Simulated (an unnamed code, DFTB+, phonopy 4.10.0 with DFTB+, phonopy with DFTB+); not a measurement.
# YZn (Fm-3m): a ladder of cost for phonons, part 2 of 4

Wanted: phonons of YZn (Fm-3m) from tight binding beside DFT, with their cost.

unnamed code; DFT LDA, scalar-relativistic, plane waves, PAW (first level; the others are named where they enter).

So far. Step 4 (Relaxation): Little changed from the start: no atom moved by 0.005 Å and no cell edge by 0.1 %. Step 5 (Tight relaxation): The pressure is down to 0.004 GPa, small enough for phonons.

### Step 6. Reference phonons by linear response

Linear response needs no supercell and no finite shift, so it serves as the reference.

input.yaml

```yaml
crystal:
  lattice:
    - [-2.879190122, 0.0, 2.879190122]
    - [0.0, 2.879190122, 2.879190122]
    - [-2.879190122, 2.879190122, 0.0]
  atoms:
    - { symbol: "Y", position: [0.0, 0.0, 0.0] }
    - { symbol: Zn, position: [0.5, 0.5, 0.5] }
kpoints:
  mp_grid: { grid: [12, 12, 12] }
hamiltonian:
  xc: lda
scf:
  occupations: { method: methfessel_paxton, width: 0.15 }
output:
  eigenvalues: true
phonons:
  method: dfpt
  qmesh: [3, 3, 3]
  temperatures: { t_max: 1000, t_step: 50 }
  qpath:
    path:
      - [[0.0, 0.0, 0.0], [0.0, 0.5, 0.5], [0.0, 0.625, 0.375]]
      - [[-0.375, 0.375, 0.0], [0.0, 0.0, 0.0], [0.0, 0.5, 0.0], [-0.25, 0.5, 0.25], [0.0, 0.5, 0.5]]
    npoints: 12
```

The run is started by

```sh
> dft run input.yaml --threads 2 --pin off --max-ram 5120MiB --backend cpu --events-out ev --progress --plain --runs-dir out
```

Numbers of over 12 decimals in the logs are rounded to 6 here.

The program printed:

```text
[...]
Crystal: 2 atoms, lattice volume = 47.735 Å³
Basis set: ecut = 420 eV, 941 PW (Γ), exchange–correlation on 60×60×60 points (8 copies of the dense FFT grid, shifted against one another)
Bands: 16, of which v1, the nominal top of the filled ones, is band 12 counted from 1 (11 counted from 0)
Symmetry: 48 space group operations
k-points: 72 of 1728
[...]
SCF iter   1: F=—  HF=-6991.920197 eV  |F-HF|=—  |Δ(HF+E_count)|=         —  Δρ=4.53e-3  dr2=6.48e-3  ethr=1.77e-3  ⟨swp⟩=5.4  Hψ=5488  notcnv=0
[...]
SCF iter  10: F=-6991.917014 eV  HF=-6991.917014 eV  |F-HF|=1.82e-12  |Δ(HF+E_count)|=  9.09e-12  S|Δr|=    0.00e0  Δρ=5.61e-8  dr2=1.56e-12  ethr=1.00e-12  ⟨swp⟩=5.5  Hψ=4589  notcnv=0
SCF 1 converged in 10 iterations: F = -6991.917014 eV  dr2 = 1.56e-12
[...]
phonons: the bands overlap, so this run is a metal and interpolates without the dipole-dipole term. If the crystal is really an insulator or semiconductor, its LO-TO splitting is missing
NSCF: frozen V_eff on 72 k-points
[...]
DFPT response loops at q = (0, 0, 0) (fractional): preconditioner auto → Kerker (q_TF=auto, 2.416 Å⁻¹) (partly filled bands, converged f_vac=0.000); β = 1.00, the filter's whole step (`scf.mixing.beta` (0.50) is not read by the response loops under this deck's `scf.mixing.preconditioner`; to damp them name `kerker` or `kerker_dos`, under which they read `scf.mixing.beta`, and type it under 1.00, their step now; both keys bind the ground state too); Broyden in place of MSR1
[...]
SCF converged after 10 iterations
[...]
Free energy (F): -6991.917014 eV
[...]
Internal energy: -6991.916924 eV  (E = F + TS)
E sigma→0 (E₀):  -6991.916991 eV
Entropy (-TS):   -0.000090 eV (-0.045 meV/atom)
Fermi energy:    9.308628 eV
[...]
--- Band table (eV; the first three rows and the last of 72) ---
  k-point 0: bands = [... 8 lower, 1.9841, 2.5847, 11.0447, 11.0447, 11.0447, 12.1836, 12.1836, 14.5319]
  k-point 1: bands = [... 8 lower, 1.9901, 2.7013, 10.7923, 11.0443, 11.0443, 11.8965, 11.8965, 14.2852]
  k-point 2: bands = [... 8 lower, 2.0068, 3.0439, 10.1236, 10.7836, 10.7836, 11.7164, 11.7164, 13.8474]
  k-point 71: bands = [... 8 lower, 2.1176, 5.4115, 8.7322, 8.7322, 9.2764, 13.2989, 13.2989, 13.5890]
--- Phonons (Γ-DFPT): 2 representative perturbations + reference (Σ response iterations 6) ---
  ASR residual: 3.353e-5 → 0.000e0 eV/Å²; symmetrization residual: 5.677e-6 eV/Å²
  ASR residual per site (eV/Å²): 6.46e-6 3.35e-5
  Γ frequencies (cm⁻¹): 0.00 0.00 0.00 158.18 158.18 158.18
--- Phonons (arbitrary-q DFPT): 4 irreducible q on the 3×3×3 mesh ---
  q = [0.0000, 0.0000, 0.0000] (star 1, of the zone-centre solve; hermiticity 3.28e-6, symmetrization 1.31e-11): -0.00 -0.00 0.00 158.18 158.18 158.18
  q = [0.0000, 0.0000, 0.3333] (star 8, 2 solved perturbations on 936 of 1728 k-point pairs; hermiticity 1.46e-6, symmetrization 1.88e-11): 86.44 86.44 92.18 140.40 140.40 146.60
  q = [0.0000, 0.3333, 0.3333] (star 6, 4 solved perturbations in 1608 linear systems a pass and spin channel, the states on 510 of 1728 k-point pairs; hermiticity 1.38e-6, symmetrization 8.97e-11): -56.68 -56.68 66.53 160.29 166.53 166.53
[...]
sum rule: each row above includes the acoustic sum rule's correction from the zone centre's row sums; it moved no ω² by more than (0.37 cm⁻¹)²
  mesh force constants: q→R imaginary residual 2.65e-16; ASR residual 3.353e-5 → 0.000e0 eV/Å²; symmetrization residual 3.553e-15 eV/Å²
  interpolated dispersion: 74 rows × 6 modes
  density of states and harmonic sums: on the 21×21×21 q-mesh, interpolated from the force constants of a 3×3×3 supercell (no non-analytic term)
  largest difference from the sums on the solved wave vectors: F 2.05e-2 eV, S 3.62e-5 and C_V 1.57e-5 eV/K
  zero-point energy: 0.037098 eV/cell   skipped modes (ω ≤ 0): 341, of them read as no rigid motion or as one in doubt: 338 (1.182e0 modes/cell left out, lowest -80.01 cm⁻¹)   left out of the sums: 1.97e-1 of the cell's modes: C_V's classical limit lies that fraction below 3 k_B per atom; for a crystal, a wire or a layer, F and S can be off by more, and a phonons.interpolated_qmesh denser along its periods is the remedy for the sampling
```

Elapsed: 3.4 min, on 2 threads of Intel Xeon Platinum 8488C (Sapphire Rapids), shared host; peak memory 1.8 GiB.

Worked out from the results:

```
sum-rule residual before enforcement                               : 3.35e-5 eV/Å²
lowest frequency on the path                                       : -80.23 cm⁻¹
share of modes beyond 3i cm⁻¹ on the dense interpolated mesh       : 0.2007
highest optical zone-centre mode (no LO-TO term)                   : 158.2 cm⁻¹
lowest optical zone-centre mode                                    : 158.2 cm⁻¹
lowest mode on the q mesh (acoustic ones at the zone centre apart) : -78.01 cm⁻¹
```

Frequencies (cm⁻¹) at each irreducible wavevector; negative means imaginary. Frequencies by wavevector:

| q (fractions) | star | mode 1 | mode 2 | mode 3 | mode 4 | mode 5 | mode 6 |
| --- | --- | --- | --- | --- | --- | --- | --- |
| 0 0 0 | 1 | 0 | 0 | 0 | 158.2 | 158.2 | 158.2 |
| 0 0 0.3333 | 8 | 86.44 | 86.44 | 92.18 | 140.4 | 140.4 | 146.6 |
| 0 0.3333 0.3333 | 6 | -56.68 | -56.68 | 66.53 | 160.3 | 166.5 | 166.5 |
| 0 0.3333 -0.3333 | 12 | -78.01 | 54.46 | 67.36 | 148.5 | 155.1 | 173.6 |

No LO-TO term; unit eigenvectors of the mass-weighted matrix. Modes at Γ, with each element's share of the kinetic energy:

| mode | frequency (cm⁻¹) | symmetry | Y % | Zn % |
| --- | --- | --- | --- | --- |
| 1 | 0.0 | T1u | 58 | 42 |
| 2 | 0.0 | T1u | 58 | 42 |
| 3 | 0.0 | T1u | 58 | 42 |
| 4 | 158.2 | T1u | 42 | 58 |
| 5 | 158.2 | T1u | 42 | 58 |
| 6 | 158.2 | T1u | 42 | 58 |

Displacements in mode 4 (158.2 cm⁻¹), the largest set to 1:
```
Y1   0.00 -0.72 -0.74
Zn2  0.00  0.98  1.00
```

The lowest mode on the 3×3×3 mesh, acoustic ones at Γ apart, is imaginary, 78i cm⁻¹.

### Step 7. Forces on displaced supercells, DFTB+ GFN1-xTB

Moving one atom of a 3×3×3 supercell by 0.02 Å and reading all forces gives a row of force constants; symmetry keeps the number of cells small. Extended tight binding keeps a minimal basis and fitted matrix elements, to save cost against DFT; its parameters were fitted to molecules.

This step: GFN1-xTB tight binding, periodic (DFTB+ 25.1).

forces.py

```python
import os
import numpy as np
from ase.io import read, write
from ase.units import Rydberg
from ase.calculators.dftb import Dftb
from glob import glob

def calculator(label):
    return Dftb(label=label, directory=label, kpts={'size': (4, 4, 4), 'gamma': True}, Hamiltonian_='xTB', Hamiltonian_Method='GFN1-xTB', Hamiltonian_SCCTolerance=1e-8, Hamiltonian_MaxSCCIterations=200, Hamiltonian_Filling='Fermi { Temperature [K] = 1160 }', Hamiltonian_Mixer='Broyden { MixingParameter = 0.1 }')

forces = []
for name in sorted(glob('POSCAR-*')):
    atoms = read(name, format='vasp')
    atoms.calc = calculator(name.replace('POSCAR', 'disp'))
    forces.append(atoms.get_forces())
    print(name, 'energy', round(atoms.get_potential_energy(), 6), 'eV  largest force', round(float(abs(forces[-1]).max()), 5), 'eV/A', flush=True)
np.save('forces.npy', np.array(forces))
```

POSCAR

```
Y  Zn
 1.0000000000000000
    -2.8791901219999998    0.0000000000000000    2.8791901219999998
     0.0000000000000000    2.8791901219999998    2.8791901219999998
    -2.8791901219999998    2.8791901219999998    0.0000000000000000
 Y   Zn 
   1   1
Direct
 -0.0000000000000000  0.0000000000000000 -0.0000000000000000
  0.5000000000000000  0.5000000000000000  0.5000000000000000
```

displace.py

```python
import phonopy
from phonopy.interface.calculator import read_crystal_structure, write_supercells_with_displacements
cell, info = read_crystal_structure('POSCAR', interface_mode='vasp')
ph = phonopy.Phonopy(cell, supercell_matrix=[3, 3, 3], primitive_matrix='P')
ph.generate_displacements(distance=0.02)
write_supercells_with_displacements('vasp', ph.supercell, ph.supercells_with_displacements)
ph.save('phonopy_disp.yaml')
print(len(ph.supercells_with_displacements), 'displaced supercells of', len(ph.supercell), 'atoms')
```

The run is started by

```sh
> python displace.py
> OMP_NUM_THREADS=2 python forces.py
```

The program printed:

```text
POSCAR-001 energy -1357.859195 eV  largest force 0.04593 eV/A
POSCAR-002 energy -1357.858923 eV  largest force 0.06357 eV/A
```

The largest force components lie between 0.046 and 0.064 eV/Å.

### Step 8. From forces to phonons, DFTB+ GFN1-xTB

Forces over shifts give the constants, symmetry fills in the rest, and the drift of the forces is removed so that the acoustic modes vanish at Γ. Only wavevectors that fit the supercell are exact.

phonons.py

```python
import numpy as np
import phonopy

ph = phonopy.load('phonopy_disp.yaml', produce_fc=False, is_nac=False)
f = np.load('forces.npy')
ph.forces = f - f.mean(axis=1, keepdims=True)
ph.produce_force_constants()
ph.symmetrize_force_constants()
ph.run_mesh([3, 3, 3], is_gamma_center=True)
m = ph.get_mesh_dict()
for q, w, x in zip(m['qpoints'], m['weights'], m['frequencies']):
    print('q', np.round(q, 4), 'weight', w, 'THz', np.round(x, 3))
ph.run_mesh([15, 15, 15], is_gamma_center=True)
ph.run_thermal_properties(temperatures=[100, 300], cutoff_frequency=0.05)
for t, F, S, C in zip(*ph.thermal_properties.thermal_properties):
    print(f'T {t:.0f} K  F {F:.3f} kJ/mol  S {S:.3f} J/K/mol  Cv {C:.3f} J/K/mol')
```

The run is started by

```sh
> python phonons.py
```

The program printed:

```text
<dir> DeprecationWarning: get_mesh_dict() is deprecated. Use the mesh property to access the Mesh result object; its qpoints, weights, frequencies, eigenvectors, and group_velocities attributes replace the dict keys.
  m = ph.get_mesh_dict()
q [0. 0. 0.] weight 1 THz [-0.    -0.     0.     4.816  4.816  4.816]
q [0.3333 0.     0.    ] weight 8 THz [2.376 2.376 2.518 4.329 4.329 4.627]
q [0.3333 0.3333 0.    ] weight 6 THz [-1.121 -1.121  1.155  5.013  5.218  5.218]
q [-0.3333  0.3333  0.    ] weight 12 THz [-2.156  1.892  1.921  4.68   4.726  5.551]
T 100 K  F 2.452 kJ/mol  S 28.030 J/K/mol  Cv 30.756 J/K/mol
T 300 K  F -7.712 kJ/mol  S 67.910 J/K/mol  Cv 39.431 J/K/mol
```

Worked out from the results:

- share of modes beyond 3i cm⁻¹ on the dense interpolated mesh: 0.1814
- lowest frequency on the path: -83.68 cm⁻¹
- highest optical zone-centre mode (no LO-TO term): 160.7 cm⁻¹
- lowest optical zone-centre mode: 160.7 cm⁻¹
- lowest mode on the q mesh (acoustic ones at the zone centre apart): -71.93 cm⁻¹

No LO-TO term; unit eigenvectors of the mass-weighted matrix. Modes at Γ, with each element's share of the kinetic energy:

| mode | frequency (cm⁻¹) | symmetry | Y % | Zn % |
| --- | --- | --- | --- | --- |
| 1 | 0.0 | T1u | 58 | 42 |
| 2 | 0.0 | T1u | 58 | 42 |
| 3 | 0.0 | T1u | 58 | 42 |
| 4 | 160.7 | T1u | 42 | 58 |
| 5 | 160.7 | T1u | 42 | 58 |
| 6 | 160.7 | T1u | 42 | 58 |

Frequencies (cm⁻¹) at each irreducible wavevector; negative means imaginary. Frequencies by wavevector:

| q (fractions) | star | mode 1 | mode 2 | mode 3 | mode 4 | mode 5 | mode 6 |
| --- | --- | --- | --- | --- | --- | --- | --- |
| 0 0 0 | 1 | 0 | 0 | 0 | 160.7 | 160.7 | 160.7 |
| 0.3333 0 0 | 8 | 79.25 | 79.25 | 83.98 | 144.4 | 144.4 | 154.3 |
| 0.3333 0.3333 0 | 6 | -37.4 | -37.4 | 38.53 | 167.2 | 174.1 | 174.1 |
| -0.3333 0.3333 0 | 12 | -71.93 | 63.13 | 64.09 | 156.1 | 157.6 | 185.2 |

Phonopy, no LO-TO term. The phonon branches at the labelled points (cm⁻¹):

| point | branch 1 | branch 2 | branch 3 | branch 4 | branch 5 | branch 6 |
| --- | --- | --- | --- | --- | --- | --- |
| Γ | 0 | 0 | 0 | 161 | 161 | 161 |
| halfway | -30 | -30 | 95 | 140 | 171 | 171 |
| X | -84 | -46 | -46 | 177 | 177 | 192 |
| halfway | -82 | -35 | -35 | 174 | 174 | 191 |
| U | -77 | 37 | 37 | 165 | 166 | 188 |
| jump to K | -77 | 37 | 37 | 165 | 166 | 188 |
| halfway | -42 | 94 | 94 | 135 | 143 | 173 |
| Γ | 0 | 0 | 0 | 161 | 161 | 161 |
| halfway | 62 | 62 | 67 | 152 | 152 | 158 |
| L | 101 | 101 | 102 | 131 | 131 | 146 |
| halfway | 10 | 22 | 101 | 136 | 168 | 171 |
| W | -71 | -71 | 100 | 135 | 185 | 185 |
| halfway | -81 | -56 | 47 | 163 | 179 | 190 |
| X | -84 | -46 | -46 | 177 | 177 | 192 |

The phonon branches as a text plot (rows in cm⁻¹):

```
    187 |          ***********                          *********
    175 |      **********     ****                    ***    ****
    164 |******  *       ***      ***********        **      **
    152 |  **   *           *    ****     ******* ***       *
    141 |    * *             *****            **** * *******
    129 |     *               **                 ****
    118 |
    106 |     *                *                 **********
     95 |    * *             ** *              ** **       *
     83 |                    *   *            **   **       *
     72 |   *   *           *     *         **      *
     60 |                 **               **                *
     49 |  *                       *      **         *
     37 |        *                  *    **          *
     26 | *              *              *             *       *
     14 |                            **               *
      3 |*                             *
     -9 | **                        ***
    -20 |   ***         *          *
    -32 |      ***               **                            *
    -43 |         ******       **                              **
    -55 |                     *                        **    **
    -66 |          *        **                          *****
    -78 |           ********                               ******
         Γ           X  U|K            Γ         L        W     X
```

Phonopy on the run's constants, 17x17x17 mesh, Gaussian sigma 2.2 cm-1. Phonon density of states against wavenumber; read off at these points; values in 1/cm⁻¹/cell:

| wavenumber (cm⁻¹) | Y | Zn |
| --- | --- | --- |
| -90.0 | 7.9e-6 | 0 |
| -80.0 | 0.00480 | 0.00253 |
| -70.0 | 0.00851 | 0.00453 |
| -60.0 | 0.0108 | 0.00576 |
| -50.0 | 0.0127 | 0.00686 |
| -42.2 | 0.0158 | 0.00859 |
| -40.0 | 0.0136 | 0.00745 |
| -30.0 | 0.0105 | 0.00586 |
| -20.0 | 0.00776 | 0.00451 |
| -10.0 | 0.00272 | 0.00167 |
| 0.0 | 2.5e-4 | 1.4e-4 |
| 10.0 | 0.00515 | 0.00289 |
| 20.0 | 0.00563 | 0.00308 |
| 30.0 | 0.00800 | 0.00444 |
| 40.0 | 0.00954 | 0.00484 |
| 50.0 | 0.0111 | 0.00540 |
| 60.0 | 0.0138 | 0.00627 |
| 70.0 | 0.0128 | 0.00504 |
| 80.0 | 0.0175 | 0.00583 |
| 90.0 | 0.0265 | 0.00557 |
| 100.0 | 0.0494 | 0.00191 |
| 110.0 | 2.7e-5 | 0 |
| 120.0 | 0 | 0 |
| 130.0 | 5.0e-4 | 0.0107 |
| 135.9 | 0.00424 | 0.0486 |
| 140.0 | 0.00572 | 0.0362 |
| 150.0 | 0.0107 | 0.0321 |
| 160.0 | 0.0179 | 0.0378 |
| 170.0 | 0.0251 | 0.0473 |
| 171.9 | 0.0258 | 0.0483 |
| 173.8 | 0.0259 | 0.0482 |
| 180.0 | 0.0176 | 0.0330 |
| 190.0 | 0.00439 | 0.00834 |
| 200.0 | 1.6e-6 | 1.6e-6 |

The thermal lines of the log leave the imaginary modes out and are not taken as results.

The highest mode goes from 178 cm⁻¹ in the first level to 192 cm⁻¹ in the same cell, which was relaxed with LDA and not with GFN1-xTB.

### Step 9. The two compared: unnamed-code LDA and DFTB+ GFN1-xTB

Modes are matched by rank at each shared wavevector, so modes of unlike symmetry can be paired where their order differs.

Worked out from the results:

* root-mean-square difference: 10.45 cm⁻¹
* largest difference: 28 cm⁻¹
* root-mean-square difference on the path: 13.3 cm⁻¹
* largest difference on the path: 66.8 cm⁻¹

The 12 of 21 modes that differ most. Frequencies side by side:

| q (reciprocal lattice) | mode | unnamed-code LDA (cm⁻¹) | DFTB+ GFN1-xTB (cm⁻¹) |
| --- | --- | --- | --- |
| 0 0 0.3333 | 1 | 86.44 | 79.25 |
| 0 0 0.3333 | 2 | 86.44 | 79.25 |
| 0 0 0.3333 | 3 | 92.18 | 83.98 |
| 0 0 0.3333 | 6 | 146.6 | 154.3 |
| 0 0.3333 0.3333 | 1 | -56.68 | -37.4 |
| 0 0.3333 0.3333 | 2 | -56.68 | -37.4 |
| 0 0.3333 0.3333 | 3 | 66.53 | 38.53 |
| 0 0.3333 0.3333 | 5 | 166.5 | 174.1 |
| 0 0.3333 0.3333 | 6 | 166.5 | 174.1 |
| 0 0.3333 -0.3333 | 2 | 54.46 | 63.13 |
| 0 0.3333 -0.3333 | 4 | 148.5 | 156.1 |
| 0 0.3333 -0.3333 | 6 | 173.6 | 185.2 |

Lines: unnamed-code LDA. Phonon branches along the path, in cm⁻¹:

| point | branch 1 | branch 2 | branch 3 | branch 4 | branch 5 | branch 6 |
| --- | --- | --- | --- | --- | --- | --- |
| Γ | 0 | 0 | 0 | 158 | 158 | 158 |
| halfway | -41 | -41 | 110 | 138 | 163 | 163 |
| X | -72 | -71 | -71 | 170 | 170 | 178 |
| halfway | -75 | -62 | -60 | 167 | 168 | 177 |
| U | -78 | -18 | 25 | 157 | 162 | 176 |
| K | -78 | -18 | 25 | 157 | 162 | 176 |
| halfway | -49 | 102 | 102 | 133 | 139 | 164 |
| Γ | 0 | 0 | 0 | 158 | 158 | 158 |
| halfway | 69 | 69 | 74 | 148 | 148 | 153 |
| L | 108 | 108 | 116 | 125 | 125 | 131 |
| halfway | 6 | 9 | 106 | 129 | 161 | 162 |
| W | -80 | -80 | 101 | 132 | 174 | 174 |
| halfway | -77 | -75 | 25 | 158 | 171 | 177 |
| X | -72 | -71 | -71 | 170 | 170 | 178 |

The same for DFTB+ GFN1-xTB:

| point | branch 1 | branch 2 | branch 3 | branch 4 | branch 5 | branch 6 |
| --- | --- | --- | --- | --- | --- | --- |
| Γ | 0 | 0 | 0 | 161 | 161 | 161 |
| X | -84 | -46 | -46 | 177 | 177 | 192 |
| U | -77 | 37 | 37 | 165 | 166 | 188 |
| K | -77 | 37 | 37 | 165 | 166 | 188 |
| Γ | 0 | 0 | 0 | 161 | 161 | 161 |
| L | 101 | 101 | 102 | 131 | 131 | 146 |
| W | -71 | -71 | 100 | 135 | 185 | 185 |
| X | -84 | -46 | -46 | 177 | 177 | 192 |

The first set of phonon branches as a text plot (rows in cm⁻¹):

```
    187 |
    175 |          ***********                          *********
    164 |***********  ****    **********              **      **
    152 | ***   *         ***     ***** *******      *       *
    141 |    * *            *** **           ****  **       *
    129 |     *               ***               ************
    118 |     *                *                 **
    106 |      *              ***               ***********
     95 |    *  *            *   *            **   *       *
     83 |   *               **               **     *       *
     72 |        *          *     *         *
     60 |                 **       *       *
     49 |  *              **              *          *       *
     37 |                           *    *
     26 | *       *                  ** *
     14 |                            **               *
      3 |*                             *              *
     -9 | **                        ***
    -20 |   **           *         *
    -32 |     *          *        *                           *
    -43 |      *                **
    -55 |       ** *   **      *                       *       *
    -66 |         ******      *                         *       *
    -78 |             ********                           ********
         Γ           X   K             Γ         L        W     X
```

Differences on the mesh leave out the acoustic modes at Γ and count each listed wavevector once.

The largest difference on the solved modes is 28.0 cm⁻¹, 16 % of the first level's highest frequency, between 67 and 39 cm⁻¹ as paired by rank; along the path, away from Γ and branch by branch, the interpolated bands part by up to 67 cm⁻¹.

(Continued in part 3 of 4.)

[Host names and launcher messages were left out of these logs when they were recorded.]

[Logs are printed without paths, hosts, clocks, repeated set-up lines and the standing remarks that a program may print on its own settings, such as how far it seeks lower states.]

[Hosts, paths, dates, database ids (printed as entryN), source tags and the programs' standing remarks are cut or masked in the printed files.]
